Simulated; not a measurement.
# A ladder of settings on glassy Na2MgSi3O8 (182 atoms)

Aim: see how far forces, energy, pressure and gap of glassy Na2MgSi3O8 (182 atoms) move when the settings change, and what each change costs. A setting counts as converged where the r.m.s. difference of forces stays under 1 % of the r.m.s. force.

Calculated with an electronic-structure code; Kohn-Sham DFT, PBE, PAW (set soft_2), plane waves.

**Experiments to compare with.** The average number of oxygens around magnesium in melt-quenched Na2MgSi3O8 glass was derived from the proportions of four- and six-coordinated Mg seen by ultrahigh-field 25Mg NMR at room temperature (“Evidence for Mixed Mg Coordination Environments in Silicate Glasses: Results from 25Mg NMR Spectroscopy at 35.2 T”, 2023, PMC10726351): number of O about Mg 4.5.

This is a report of a sequence of runs, with most program output left out.

## (1) The starting structure

The cell holds 182 atoms: 13 Mg, 26 Na, 104 O and 39 Si. Its edges and angles: a = 13.325 Å, b = 13.325 Å, c = 13.325 Å, α = 90.0°, β = 90.0°, γ = 90.0°. 182 atoms (13 Mg, 26 Na, 104 O, 39 Si) placed at random at 2.58 g/cm³, melted at 4500 K for 20 ps at fixed volume with the Morse and Coulomb pair potential with partial charges (Pedone, Malavasi, Menziani, Cormack and Segre, J. Phys. Chem. B 110, 11780 (2006)). Quenched from 4500 K to 300 K at 20 K/ps and fixed volume, held 5 ps.

Limits known from the start: The quench rate of 20 K/ps far exceeds what a furnace or splat quench reaches, so expect more defects and frozen-in strain than in a real sample. The starting topology of bonds comes from the classical model, and needn't be the one that DFT or experiment would give. Sampling is at Γ alone, for a cell whose shortest periodic width is 13 Å.

## (2) Plane-wave single point

This run is the reference for what follows, at a cutoff of 420 eV.

input.yaml reads:

```yaml
crystal:
  lattice:
    - [13.3247, 0.0, 0.0]
    - [0.0, 13.3247, 0.0]
    - [0.0, 0.0, 13.3247]
  atoms:
    - { symbol: Mg, position: [0.54654, 0.84555, 0.08918] }
    - { symbol: Mg, position: [0.43884, 0.88083, 0.51523] }
    - { symbol: Mg, position: [0.45212, 0.38206, 0.85709] }
    - { symbol: Mg, position: [0.52868, 0.30648, 0.03246] }
    - { symbol: Mg, position: [0.96913, 0.04199, 0.2021] }
    - { symbol: Mg, position: [0.1879, 0.56167, 0.08766] }
    - { symbol: Mg, position: [0.49889, 0.5023, 0.13055] }
    - { symbol: Mg, position: [0.42983, 0.79558, 0.27312] }
    - { symbol: Mg, position: [0.08641, 0.18972, 0.85143] }
    - { symbol: Mg, position: [0.04804, 0.0935, 0.47599] }
    - { symbol: Mg, position: [0.14252, 0.2884, 0.35104] }
    - { symbol: Mg, position: [0.83318, 0.11238, 0.43792] }
    - { symbol: Mg, position: [0.58925, 0.56439, 0.96152] }
    - { symbol: Na, position: [0.92091, 0.79133, 0.2037] }
    - { symbol: Na, position: [0.35766, 0.24713, 0.16572] }
    - { symbol: Na, position: [0.18718, 0.4694, 0.60749] }
    - { symbol: Na, position: [0.23171, 0.12598, 0.60674] }
    - { symbol: Na, position: [0.88586, 0.69752, 0.87352] }
    - { symbol: Na, position: [0.69232, 0.91998, 0.2707] }
    - { symbol: Na, position: [0.96338, 0.92714, 0.40303] }
    - { symbol: Na, position: [0.76214, 0.69413, 0.0318] }
    - { symbol: Na, position: [0.93204, 0.26512, 0.29743] }
    - { symbol: Na, position: [0.17636, 0.65133, 0.2844] }
    - { symbol: Na, position: [0.92749, 0.46965, 0.69543] }
    - { symbol: Na, position: [0.44569, 0.30604, 0.38075] }
    - { symbol: Na, position: [0.70082, 0.8545, 0.57789] }
    - { symbol: Na, position: [0.56572, 0.47338, 0.3869] }
    - { symbol: Na, position: [0.48041, 0.16632, 0.87957] }
    - { symbol: Na, position: [0.29218, 0.33793, 0.49774] }
    - { symbol: Na, position: [0.97835, 0.98897, 0.95709] }
    - { symbol: Na, position: [0.78818, 0.1932, 0.6341] }
    - { symbol: Na, position: [0.1819, 0.41257, 0.80243] }
    [... 144 atom lines left out ...]
    - { symbol: Si, position: [0.5153, 0.96144, 0.73529] }
    - { symbol: Si, position: [0.9111, 0.96102, 0.66263] }
    - { symbol: Si, position: [0.73007, 0.02483, 0.81953] }
    - { symbol: Si, position: [0.04424, 0.27035, 0.64584] }
    - { symbol: Si, position: [0.72374, 0.25344, 0.87377] }
    - { symbol: Si, position: [0.2888, 0.85226, 0.11347] }
kpoints:
  mp_grid: { grid: [1, 1, 1] }
hamiltonian:
  xc: pbe
scf:
  occupations: { method: gaussian, width: 0.025 }
output:
  forces: true
  stress: true
  populations: true
  dos:
    method: { smearing: { sigma: 0.15 } }
    de: 0.1
    projected: { site_lists: { Mg: [Mg], Na: [Na], O: [O], Si: [Si] } }
  eigenvalues: true
  write_density: true
  write_potential: true
  volumetric_format: npy
  elf: true
```

Launch:

```
$ dft run input.yaml --threads 8 --pin off --max-ram 15872MiB --backend cpu --events-out ev --progress --plain --runs-dir out
```

The job ended after 23 s (8 threads of Intel Xeon 6975P-C (Granite Rapids), shared host; peak memory 4.4 GiB; 2.9 min of CPU time).

Numbers from this run:

```yaml
free_energy: -147646.8142 eV
free_energy_per_atom: -811.2462 eV/atom
scf_cycles: 10
pressure: 4.941 GPa
r_m_s_force_component: 1.305 eV/Å
longest_force: 6.594 eV/Å
fermi_energy: 6.196 eV
spacing_of_highest_filled_and_lowest_empty_level: 1.777 eV
spilling_of_the_projection: 0.009937
```

The r.m.s. force component of 1.3 eV/Å and the pressure of 4.9 GPa set the scale for the differences below.

## (3) Dispersion D4

Semilocal functionals miss long-range dispersion, so a term for it is added. Such a term doesn't depend on the density, so the levels stay.

This step: Kohn-Sham DFT, PBE+D4, PAW (set soft_2), plane waves.

input.yaml, the sections that differ from step 2:

```yaml
hamiltonian:
  xc: pbe
  dispersion: d4
output:
  forces: true
  stress: true
  populations: true
  dos:
    method: { smearing: { sigma: 0.1 } }
    de: 0.1
    projected: { site_lists: { Mg: [Mg], Na: [Na], O: [O], Si: [Si] } }
  eigenvalues: true
# crystal, kpoints, scf: as in step 2
```

Elapsed: 22 s, on 8 threads; peak memory 4.4 GiB.

The program notes that the dispersion model switches parameters near this geometry.

Forces differ from the reference by 12 meV/Å r.m.s., 0.92 % of their size; the pressure by -1.7 GPa. The program warns that the dispersion model switches parameters near this geometry, so part of the change in forces and pressure may be an artefact.

## (4) Cutoff 350 eV

The basis is cut, and this run measures the price in accuracy. It goes from 420 to 350 eV.

This step: Kohn-Sham DFT, PBE, PAW (set soft_2), plane waves.

input.yaml, as its differences from that of step 3:

```diff
@@ -11,3 +11,2 @@
   xc: pbe
-  dispersion: d4
 scf:
@@ -19,3 +18,3 @@
   dos:
-    method: { smearing: { sigma: 0.1 } }
+    method: { smearing: { sigma: 0.08 } }
     de: 0.1
@@ -23 +22,3 @@
   eigenvalues: true
+basis:
+  ecutwfc: "350 eV"
```

It took 18 s on 8 threads; peak memory 3.6 GiB; 2.1 min of CPU time.

The program notes that the cutoff lies under the one recommended for these potentials.

Forces differ from the reference by 7.2 meV/Å r.m.s., 0.55 % of their size, within a tolerance of 1 %; the energy by +49 meV/atom, the pressure by -0.065 GPa and the gap by -0.0067 eV.

## (5) Functional r2SCAN (500 eV)

The meta-GGA r2SCAN uses the kinetic energy density as well as the density and its gradient. Besides, the cutoff goes from 420 to 500 eV.

This step: Kohn-Sham DFT, r2SCAN, PAW (set soft_2), plane waves.

input.yaml, the sections that differ from step 4:

```yaml
hamiltonian:
  xc: r2scan
output:
  forces: true
  stress: true
  populations: true
  dos:
    method: { smearing: { sigma: 0.15 } }
    de: 0.1
    projected: { site_lists: { Mg: [Mg], Na: [Na], O: [O], Si: [Si] } }
  eigenvalues: true
# crystal, kpoints, scf: as in step 4
# basis: removed
```

Wall time 40 s (8 threads); peak memory 8.1 GiB.

Forces differ from the reference by 140 meV/Å r.m.s., 11 % of their size; the pressure by -4.4 GPa and the gap by +0.50 eV. It took 40 s and 10 cycles; the reference's time can't be set against it, since the two runs asked for unlike analyses.

## (6) Functional PBEsol

PBEsol restores the gradient expansion of exchange for slowly varying densities and usually gives shorter bonds in solids than PBE.

This step: Kohn-Sham DFT, PBEsol, PAW (set soft_2), plane waves.

input.yaml, the sections that differ from step 5:

```yaml
hamiltonian:
  xc: pbesol
output:
  forces: true
  stress: true
  populations: intrinsic
  dos:
    method: { smearing: { sigma: 0.1 } }
    de: 0.1
    projected: { site_lists: { Mg: [Mg], Na: [Na], O: [O], Si: [Si] } }
  eigenvalues: true
# crystal, kpoints, scf: as in step 5
```

Wall time 21 s (8 threads); peak memory 4.4 GiB; 2.6 min of CPU time.

Forces differ from the reference by 57 meV/Å r.m.s., 4.4 % of their size; the pressure by -2.6 GPa and the gap by -0.015 eV.

## (7) Another setting: scf.mixing.preconditioner = "ldos"

Changed here: scf.mixing.preconditioner = "ldos".

This step: Kohn-Sham DFT, PBE, PAW (set soft_2), plane waves.

input.yaml, as its differences from that of step 6:

```diff
@@ -10,5 +10,6 @@
 hamiltonian:
-  xc: pbesol
+  xc: pbe
 scf:
   occupations: { method: gaussian, width: 0.025 }
+  mixing: { preconditioner: ldos }
 output:
@@ -16,3 +17,3 @@
   stress: true
-  populations: intrinsic
+  populations: true
   dos:
```

Elapsed: 22 s, on 8 threads; peak memory 4.4 GiB; 2.7 min of CPU time.

Forces differ from the reference by 0.011 meV/Å r.m.s., 9.0e-4 % of their size, well within a tolerance of 1 %.

## (8) The ladder side by side

Each row is set against the plane-wave reference (Kohn-Sham DFT, PBE, PAW (set soft_2), plane waves; r.m.s. force component 1.31 eV/Å). Energies are set beside the reference only for runs with its functional, potentials and electron count. The program adds a Pulay correction for the finite basis to its stress, so pressure follows the cutoff otherwise than in a code without one. Times are for 8 threads of Intel Xeon 6975P-C (Granite Rapids), shared host. The reference's time includes ELF and grids, which some other runs skip.

| run | Δ force, r.m.s. (meV/Å) | share of r.m.s. force (%) | Δ energy (meV/atom) | Δ pressure (GPa) | Δ gap (eV) | cycles | time | host memory (GiB) |
| --- | --- | --- | --- | --- | --- | --- | --- | --- |
| reference | - | - | - | - | - | 10 | 23 s | 4.4 |
| dispersion D4 ‡ | 12.0 | 0.918 | - | -1.75 | 0 | 10 | 22 s | 4.4 |
| cutoff 350 eV | 7.21 | 0.552 | 49.0 | -0.0651 | -0.0067 | 10 | 18 s | 3.6 |
| functional r2SCAN (500 eV) | 140 | 10.7 | - | -4.42 | 0.500 | 10 | 40 s | 8.1 |
| functional PBEsol | 57.3 | 4.39 | - | -2.62 | -0.0154 | 11 | 21 s | 4.4 |
| scf.mixing.preconditioner = "ldos" | 0.011 | 9.0e-4 | 0 | 0 | 0 | 10 | 22 s | 4.4 |

‡ The program warns that the dispersion model switches parameters near this geometry, so part of these differences may be an artefact.

## (9) The reference in detail

The comparisons rest on this run, so its electronic structure is set out here.

Length of the force by element:

```
element  coordination  atoms  mean length of the force (eV/Å)  spread  least  most
     Mg           all     13                             1.40   0.637  0.320  2.29
     Na           all     26                            0.706   0.301  0.180  1.61
      O           all    104                             2.11    1.07  0.435  6.59
     Si           all     39                             2.49    1.23  0.196  5.23
```

Löwdin charges by element (they lack the spilled electrons, 0.062 e an atom on average):

| element | coordination | atoms | mean charge (e) | spread | least | most |
| --- | --- | --- | --- | --- | --- | --- |
| Mg | all | 13 | 1.61 | 0.0197 | 1.59 | 1.65 |
| Na | all | 26 | 0.788 | 0.0178 | 0.744 | 0.818 |
| O | all | 104 | -0.921 | 0.113 | -1.33 | -0.774 |
| Si | all | 39 | 1.68 | 0.0524 | 1.56 | 1.77 |

Density of states as counts of states in windows of 1 eV (from the Fermi level), total and the larger projections:

```
from (eV)  to (eV)  total    O p  Si p  O s
      -18      -17   10.6    0.1   1.1  8.8
      -17      -16    2.0    0.0   0.3  1.6
      -16      -13    0.0    0.0   0.0  0.0
      -13      -12    7.7    5.1   0.4  0.3
      -12      -11   15.1   10.2   1.1  0.8
      -11      -10   19.0   13.3   1.9  0.9
      -10       -9   29.3   21.7   4.5  0.9
       -9       -8   34.5   26.3   6.1  0.6
       -8       -7   38.7   30.6   4.0  1.8
       -7       -6   86.4   72.2   6.7  3.5
       -6       -5  107.2   95.1   5.2  2.6
       -5       -4  103.0   95.2   3.0  1.3
       -4       -3  110.8  104.8   2.1  0.8
       -3       -2   58.4   55.8   0.8  0.3
       -2       -1   11.7   11.2   0.2  0.0
       -1        0    2.2    2.1   0.0  0.0
        0        1    1.5    0.1   0.0  0.3
        1        2    4.8    0.5   0.2  0.6
        2        3   14.2    1.5   0.8  1.9
        3        4   24.7    2.5   3.1  2.9
        4        5   38.7    3.5   9.7  3.7
```

Between -26 and -18 eV lie 351 more states.

The stored curve holds about 988 of the 1144 electrons; the rest, give or take the few that broadening carries across the Fermi level, lie in deeper levels below its range.

The levels nearest the highest filled one (over half full), pooled over k-points and spins:

| level less the highest filled one (eV) | occupation |
| --- | --- |
| -1.02 | 2 |
| -0.926 | 2 |
| -0.838 | 2 |
| -0.612 | 2 |
| -0.257 | 2 |
| 0 | 2 |
| 1.78 | 0 |
| 2.54 | 0 |
| 2.61 | 0 |
| 2.96 | 0 |
| 3.26 | 0 |
| 3.30 | 0 |

ELF in the ac plane at fractional y = 0.275, with atoms of Mg and Na and O and Si within 0.2 Å of it. It is the smooth field of the valence electrons, not physical close to the nuclei.

Ten even steps from '0' (0.00) to '9' (0.84), each cell a mean:
```
55200235421499899500148997315998983235
00004798984369998401599679725987984100
00005996796224653000489899411588751000
54201699984100001110035653233222100024
99840135411100147885200012577630001589
58961000014630499899610001466531003799
89842233002310599689610000122210001479
54236888510000357886211100000000001124
21148999741000012311122100000000157776
62135677630001467752232100000000279999
42111233100001699985211000001222148998
10000000002310489985200000025788632454
00000000001210134332000000037987983100
00000000000000013320000000017987984100
00003331023431047662012100002799741000
00014342178884025640167520000122103542
02422220489996200000488852000000046455
17998410368863100001356531356420026662
69999730012112210000011126999962001100
47898510000166650000000038978972000001
22343112210156640022100015899830000012
87521357642001100111100000243200001368
79841367752123331002320000000011112798
99720134321278997213421342002687642699
```
Columns run along a (13.3 Å), rows up along c (13.3 Å). Atoms in or near the plane, at fractional coordinates: Mg at (0.14, 0.35), Na at (0.93, 0.30), O at (0.01, 0.76), O at (0.82, 0.45), O at (0.81, 0.95), O at (0.46, 0.74), O at (0.62, 0.92), O at (0.19, 0.89), Si at (0.26, 0.99), Si at (0.04, 0.65).

Valence density in the ac plane at fractional y = 0.275, with atoms of Mg and Na and O and Si within 0.2 Å of it. It is the smooth field of the valence electrons, not physical close to the nuclei.

Ten steps, logarithmic in the rise over the least value, from '0' (0 e/Å³) to '9' (17 e/Å³), each cell a mean:
```
21000122211246763111124543112467532112
00001256542234542100136775323567531000
00001367752111111000125664211343210000
11101245531000000000011222222211000001
54310011111110012321000001233210000124
77420000013421135764100000122100000146
65421110002210136764210000000000000135
32223332100000023443211000000000000112
21123443100000011221121100000000012333
32122322100000013332221000000000124664
21110000000000134542110000000001124553
00000000001110123431000000000234322221
00000000001110011110000000002467631100
00000000000000013320000000002467631000
00014762011100037751000011000233210000
00027984123321025531012211000000013541
11113542134431000000012221000000027985
12443210122221000000011111222100015763
24664210000112210000000012465310000110
12443100000157740000000013677420000000
11221111000146630000000001344210000001
43211122211001100011110000011000000124
76311123321111110025741000000000001246
64210012211234442126752110000123221245
```
Columns run along a (13.3 Å), rows up along c (13.3 Å). Atoms in or near the plane, at fractional coordinates: Mg at (0.14, 0.35), Na at (0.93, 0.30), O at (0.01, 0.76), O at (0.82, 0.45), O at (0.81, 0.95), O at (0.46, 0.74), O at (0.62, 0.92), O at (0.19, 0.89), Si at (0.26, 0.99), Si at (0.04, 0.65).

Mean Löwdin charges: Mg +1.61, Na +0.79, O -0.92, Si +1.68 e (they miss 0.99 % of the electrons, so they add up to more than the cell's charge).

## (10) Distances and neighbours

Bonds and neighbours are counted at the geometry of the runs.

Density 2.58 g/cm³, 13.00 Å³ an atom.

Pair distribution functions g(r), in bins of 0.2 Å:

```csv
r (Å),total,O-O,O-Si,O-Na,O-Mg,Si-Si,Si-Na
1.50,1.35,0.00,5.50,0.00,0.00,0.00,0.00
1.70,2.05,0.00,8.33,0.00,0.00,0.00,0.00
1.90,0.25,0.00,0.00,0.00,3.11,0.00,0.00
2.10,0.48,0.00,0.00,0.77,4.30,0.00,0.00
2.30,0.46,0.00,0.00,2.07,1.48,0.00,0.00
2.50,1.14,2.25,0.00,2.31,0.24,0.00,0.00
2.70,1.51,3.54,0.03,1.33,0.09,0.00,0.37
2.90,0.76,0.86,0.13,1.19,0.50,0.58,1.10
3.10,0.98,0.87,0.29,0.69,0.51,4.22,2.30
3.30,0.98,0.93,0.48,0.74,0.51,1.87,2.54
3.50,0.93,0.67,1.11,0.71,0.63,0.10,2.87
3.70,1.00,0.82,1.36,0.99,0.86,0.27,1.08
3.90,1.06,0.72,1.58,0.80,1.48,0.72,1.53
4.10,1.16,0.75,2.12,0.93,1.07,0.89,0.61
4.30,1.06,0.70,1.51,1.16,1.44,0.94,0.40
4.50,1.09,1.04,0.94,1.33,1.97,1.16,0.50
4.70,0.96,1.09,0.73,1.29,1.01,1.23,0.50
4.90,0.98,1.19,0.74,1.14,0.95,0.78,0.93
5.10,1.02,1.41,0.73,0.99,0.61,1.41,0.71
5.30,0.95,1.22,0.67,0.91,0.60,1.36,0.76
5.50,0.91,0.96,0.83,0.81,0.90,1.07,1.07
5.70,0.95,1.01,0.96,0.84,0.79,0.95,1.00
5.90,0.99,0.89,1.03,0.82,0.86,0.85,1.60
6.10,0.97,0.75,1.12,0.92,1.10,0.67,1.23
6.30,0.93,0.89,1.04,0.92,0.96,0.68,1.08
6.50,1.06,0.85,1.16,1.25,1.13,1.00,1.12
```

A closer look about Mg8, one of the 13 Mg atoms: 14 atoms, nearest first, numbered in the order of the input, with positions taken from that point.

```
 atom      x      y      z  distance (Å)  Löwdin charge (e)     Fx     Fy  Fz (eV/Å)
  Mg8   0.00   0.00   0.00          0.00               1.63   0.42  -1.05       1.39
  O41   0.19   1.65   1.18          2.04              -1.04  -0.16  -2.45       0.93
  O86  -0.41   0.29  -2.00          2.06              -1.03   2.40  -0.82       0.43
 O120  -0.82  -1.46   1.28          2.11              -1.00   0.09   2.51      -1.43
 O116   2.06  -0.22  -0.50          2.13              -1.06  -0.65   0.91      -0.43
 O133  -2.69   0.39  -0.79          2.83              -0.82  -0.43  -1.43       0.81
Si182  -1.88   0.76  -2.13          2.94               1.71  -2.06   2.36      -0.22
  Mg1   1.56   0.67  -2.45          2.98               1.62   0.79  -0.24       0.75
Si157   2.51  -1.76  -0.87          3.19               1.58  -1.10  -0.72      -0.05
 O108   1.66  -2.89  -0.13          3.34              -1.00  -0.41  -0.08      -0.12
Si163   0.48   3.17   0.94          3.34               1.70   0.56   0.39      -0.93
  Mg2   0.12   1.14   3.23          3.42               1.64  -1.00   0.34      -0.31
  O87   1.30   3.23  -0.49          3.51              -0.83   0.25  -0.02       0.70
Si150  -0.70  -2.73   2.17          3.56               1.69  -1.21   1.36       0.03
```

## (11) Results

- free energy per atom: -811.2462 eV/atom
- pressure: 4.941 GPa
- r.m.s. force component: 1.305 eV/Å
- gap (highest filled to lowest empty level): 1.777 eV
- wall time of the 6 DFT runs: 2.4 min

**Reading.** No finished run tests a higher cutoff or a denser k-mesh on its own, so convergence there is open. Of the numerical variants, scf.mixing.preconditioner = "ldos" (9.0e-4 %) and cutoff 350 eV (0.55 %) stay within 1 % of the reference. Dispersion D4 (0.92 %) is in doubt, since the dispersion model switches parameters near this geometry. Among the changes of functional, dispersion, potentials or spin set against this reference that can be judged, functional r2SCAN (500 eV) moves the forces most, by 140 meV/Å r.m.s. (11 %). Left aside here: dispersion D4 (12 meV/Å).

The highest filled and lowest empty levels differ by 1.78 eV (at Γ alone); a semilocal functional tends to put such gaps too low. In a disordered cell it changes from sample to sample, and tail or defect levels can set it.

**Limits.** The force components of 1.3 eV/Å r.m.s. reflect the temperature of the frame as well as the gap between the generating potential and DFT. The pressure of 4.9 GPa is that of one thermal frame, in which the classical model's bond lengths enter as well as the volume, without the kinetic term.

[Logs are printed without paths, hosts, clocks, repeated set-up lines and the standing remarks that a program may print on its own settings, such as how far it seeks lower states.]

[Hosts, paths, dates, database ids (printed as entryN), source tags and the programs' standing remarks are cut or masked in the printed files.]
